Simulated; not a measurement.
# VPt3: unfolded bands, part 2 of 2

How much of the parent's band structure survives the superstructure in VPt3? Spin–orbit coupling is left out of the bands unless a step names it.

DFT, LDA, plane-wave PAW, default files, scalar-relativistic.

So far: Starting point; Effective bands.

## (2) Effective bands (continued)

This run's widths, added to any smearing of the DOS itself: Gaussian 0.35 eV, Lorentzian 0.2 eV plus 0.08 an eV of depth. The intensity by binding energy, zero at the Fermi level; values in % of the maximum within 13 eV:

```csv
binding energy (eV),21.2 eV,40.8 eV,1486.7 eV,8047.8 eV
-1.0,3.02,3.01,2.78,2.78
-0.5,5.93,5.90,5.01,4.94
0.0,34.1,33.9,24.4,23.4
0.5,46.7,46.5,40.2,39.3
1.0,40.0,39.8,37.7,37.7
1.5,59.8,59.3,56.9,57.1
2.0,76.2,75.9,74.9,74.8
2.5,95.1,95.0,94.8,94.4
3.0,97.2,97.2,96.9,96.8
3.5,91.8,91.7,92.7,93.0
4.0,86.6,86.6,89.1,89.7
4.5,88.3,88.4,91.2,91.3
5.0,77.6,77.6,80.3,80.4
5.5,76.1,76.2,79.0,79.6
6.0,79.9,80.0,83.3,85.2
6.5,64.2,64.1,67.3,70.9
7.0,35.5,35.3,37.7,41.3
7.5,19.2,19.0,21.0,24.9
8.0,10.4,10.2,11.9,15.5
8.5,6.22,6.02,7.35,10.1
9.0,4.09,3.94,4.92,6.97
9.5,2.89,2.79,3.47,4.90
10.0,2.15,2.09,2.51,3.37
10.5,1.66,1.63,1.86,2.31
11.0,1.34,1.33,1.46,1.72
11.5,-,1.10,1.20,1.37
```

Maxima picked by a test of local sharpness, so broad peaks and shoulders can be missing; peaks within 0.45 eV of a curve's cut are left out. Valence peaks, by row:

| photon energy (eV) | binding energy (eV) | height (% of the maximum within 13 eV) | main shell | its share (%) |
| --- | --- | --- | --- | --- |
| 21.2 | 5.95 | 80.11 | Pt 5d | 95.68 |
| 21.2 | 4.3 | 90.36 | Pt 5d | 95.55 |
| 21.2 | 3.2 | 100 | Pt 5d | 92.45 |
| 21.2 | 2.5 | 95.26 | Pt 5d | 92.25 |
| 21.2 | 0.3 | 51.32 | Pt 5d | 69.66 |
| 40.8 | 5.95 | 80.13 | Pt 5d | 96.21 |
| 40.8 | 4.3 | 90.41 | Pt 5d | 96.05 |
| 40.8 | 3.2 | 100 | Pt 5d | 92.99 |
| 40.8 | 2.5 | 95.2 | Pt 5d | 92.85 |
| 40.8 | 0.3 | 51.02 | Pt 5d | 70.47 |
| 1487 | 5.95 | 83.44 | Pt 5d | 97.75 |
| 1487 | 4.3 | 93.18 | Pt 5d | 98.59 |
| 1487 | 3.2 | 100 | Pt 5d | 98.38 |
| 1487 | 2.5 | 94.95 | Pt 5d | 98.48 |
| 1487 | 0.4 | 40.74 | Pt 5d | 96.49 |
| 8048 | 6 | 85.33 | Pt 5d | 93.89 |
| 8048 | 4.3 | 93.51 | Pt 5d | 96.63 |
| 8048 | 3.2 | 100 | Pt 5d | 96.76 |
| 8048 | 2.5 | 94.56 | Pt 5d | 97.26 |
| 8048 | 0.45 | 39.68 | Pt 5d | 97.59 |

Shapes are the site's partial DOS without matrix elements, which overweights lines from ligand s bands. Table of intensity by emission energy less the core level's binding energy, zero at the Fermi level; read off at these points; values in % of the unpolarised maximum:

```
emission energy less the core level's binding energy (eV)  Pt L-beta5  V L-alpha
                                                  -11.500        18.4      0.420
                                                  -11.250        19.6      0.456
                                                  -11.000        21.0      0.497
                                                  -10.750        22.5      0.545
                                                  -10.500        24.1      0.601
                                                  -10.250        25.9      0.668
                                                  -10.000        27.8      0.749
                                                   -9.750        30.0      0.850
                                                   -9.500        32.3      0.976
                                                   -9.250        34.9       1.14
                                                   -9.000        37.7       1.35
                                                   -8.750        40.7       1.64
                                                   -8.500        44.0       2.05
                                                   -8.250        47.5       2.63
                                                   -8.000        51.3       3.50
                                                   -7.750        55.2       4.77
                                                   -7.500        59.4       6.51
                                                   -7.250        63.6       8.79
                                                   -7.000        67.8       11.9
                                                   -6.750        72.0       15.7
                                                   -6.500        76.1       19.4
                                                   -6.250        80.1       21.4
                                                   -6.000        83.8       21.5
                                                   -5.750        87.2       20.6
                                                   -5.500        90.2       19.9
                                                   -5.250        92.9       19.7
                                                   -5.000        95.2       20.4
                                                   -4.750        97.0       22.0
                                                   -4.500        98.5       24.2
                                                   -4.250        99.4       25.8
                                                   -4.000        99.9       27.5
                                                   -3.825       100.0       30.0
                                                   -3.750        99.9       31.9
                                                   -3.500        99.5       40.2
                                                   -3.250        98.5       48.0
                                                   -3.000        97.0       50.6
                                                   -2.750        95.0       50.0
                                                   -2.500        92.6       49.0
                                                   -2.250        89.8       47.6
                                                   -2.000        86.6       48.4
                                                   -1.750        83.0       51.3
                                                   -1.500        79.2       50.4
                                                   -1.250        75.2       44.8
                                                   -1.000        71.1       40.5
                                                   -0.750        66.9       47.2
                                                   -0.500        62.7       72.7
                                                   -0.250        58.6       98.3
                                                    0.000        54.6       80.4
                                                    0.250        50.7       37.9
                                                    0.500        46.9       14.0
                                                    0.750        43.4       6.57
                                                    1.000        40.1       4.09
                                                    1.250        37.1       2.93
```

Window up to 8.3 eV. Shell moments, by row:

```csv
element,shell,occupied states an atom,centre of occupied part (eV),rms width of occupied part (eV),centre up to the window's top (eV),rms width up to the window's top (eV)
Pt,6s,0.9769,-6.118,2.273,-1.228,5.762
Pt,6p*,0.1935,-3.116,1.862,3.765,3.935
Pt,5d,8.888,-3.933,1.837,-3.369,2.451
V,4s,0.8128,-4.86,2.74,-0.309,5.476
V,4p*,0.2075,-3.378,1.993,3.62,4.095
V,3d,3.822,-2.502,2.062,-0.1754,2.444
```

Shapes are the site's partial DOS without matrix elements, which overweights lines from ligand s bands. Emission peaks, by row:

```csv
line,energy (eV),height (%)
Pt L-beta5,-3.85,100
V L-alpha,-6.1,21.64
V L-alpha,-3,50.7
V L-alpha,-1.65,51.76
V L-alpha,-0.2,100
```

Recipe: projected DOS times atomic cross section and asymmetry factor (linear light, 0° from the polarisation), occupied states only, Fermi edge at 300 K, a Lorentzian width of 0.2 eV growing by 0.08 eV per eV of binding energy, and a resolution of 0.35 eV. Curves are cut 10 eV under the photon energy, above any shell that the free atom's threshold puts out of reach, or at the lower edge of the window: 11.2 eV at 21.2 eV, 11.8 eV at 40.8 eV, 11.8 eV at 1486.7 eV and 11.8 eV at 8047.8 eV. A star in tables and legends marks shells that hold the states left over by the projection (1.8 % of the filled ones), a stand-in for orbitals that the files don't project on. Matrix elements of the solid and inelastic losses aren't modelled, nor non-dipole terms, which matter above 3 keV.

Share of each shell in the spectrum's area (%), by photon energy:

```csv
shell,21.2 eV,40.8 eV,1486.7 eV,8047.8 eV
Pt 6s,0.3,0.0,1.6,5.5
Pt 5d,91.6,92.3,97.2,93.5
V 3d,7.7,7.5,0.7,0.0
```

States with weight above 0.08 nearest the zero at Γ of the zone, within the window kept, -8.9 to 2.3 eV (levels that the program groups as degenerate share a row):

| E (eV) | weight, total | spin |
| --- | --- | --- |
| -6.71 | 0.19 | up |
| -6.67 | 0.23 | down |
| -3.52 | 2.62 | up |
| -3.41 | 2.51 | down |
| -1.52 | 1.67 | up |
| -1.48 | 1.55 | down |
| 0.79 | 0.24 | up |
| 1.36 | 0.23 | up |
| 1.68 | 0.35 | down |
| 2.21 | 0.29 | down |

States with weight above 0.08 nearest the zero at X of the zone, within the window kept, -8.9 to 2.3 eV (levels that the program groups as degenerate share a row):

```csv
E (eV),"weight, total",spin
-1.52,0.11,up
-1.48,0.15,down
-0.24,0.33,down
-0.23,0.33,up
0.27,1.00,down
0.30,1.00,up
0.79,0.59,up
1.36,0.92,up
1.67,1.00,up
1.68,0.55,down
```

At this lattice the functional leaves a pressure of -5.9 GPa, which narrows the bands against the functional's own equilibrium. At the Fermi level the DOS is 4.81 states/eV a cell, and on the broadened curves V 3d holds 54 % of the total there.

## (3) Outcome

```json
{"least gap of the main run, on its meshes and path": "under 0.05 eV or none", "weight of the stored levels near the edges (6 eV each way at most) held by levels of under half a state": "41 %, in 18.4 levels a point", "strongest listed peak within 13 eV of the zero, at 1486.7 eV": "3.2 eV binding, mostly Pt 5d", "strongest listed peak within 13 eV of the zero, at 21.2 eV": "3.2 eV binding, mostly Pt 5d", "Pt 5d centre of the filled part": "-3.93 eV (8.9 states an atom)"}
```

In VPt3, 31 % of the unfolded weight of the stored levels near the edges (6 eV each way at most) lies in levels of weight 0.8 or more, which follow one band of the small cell, and 41 % in levels under 0.5 (counting the strongest levels, 40 or so a point); close or degenerate levels can share a band's weight without a visible splitting, and the cell has no clear gap on its mesh. At 21.2 eV the valence spectrum has its highest listed peaks within 10.8 eV at 0.3 eV (Pt 5d), 2.5 eV (Pt 5d), 3.2 eV (Pt 5d), 4.3 eV (Pt 5d) and 6.0 eV (Pt 5d). At 1486.7 eV the valence spectrum has its highest listed peaks within 11.4 eV at 0.4 eV (Pt 5d), 2.5 eV (Pt 5d), 3.2 eV (Pt 5d), 4.3 eV (Pt 5d) and 6.0 eV (Pt 5d). The shell named is the one with most of the intensity, cross sections included, not always the one with most states there. The state is magnetic, reached from one typed start; no other magnetic start was tried. Spin–orbit coupling is left out, which matters for the heavy atoms here. The small cell is a construct: the lattice that results if the sites told apart by the superstructure are taken as alike. No such crystal need exist. Point labels of the unfolded spectra are those of the small cell's ideal zone; band tables of other cells use their own zones, and a strained cell shifts the points a little. In an ordered cell, fractional weights come from the new period, which folds the small cell's bands onto each other and mixes them.

The run (SCF, states at listed k-points, bands and DOS, LDA, spin-polarised, VPt3, 4 atoms, k-mesh 10×10×10, cutoff 420 eV, dense mesh 12×12×12) took 11 s on 4 threads of Intel Xeon Platinum 8559C (Emerald Rapids), shared host.

[Logs are printed without paths, hosts, clocks, repeated set-up lines and the standing remarks that a program may print on its own settings, such as how far it seeks lower states.]

[Hosts, paths, dates, database ids (printed as entryN), source tags and the programs' standing remarks are cut or masked in the printed files.]

[Maps of the electrostatic potential energy from the program leave out the sawtooth potential of an applied field or a dipole correction, so their vacuum need not be flat; work functions include it.]
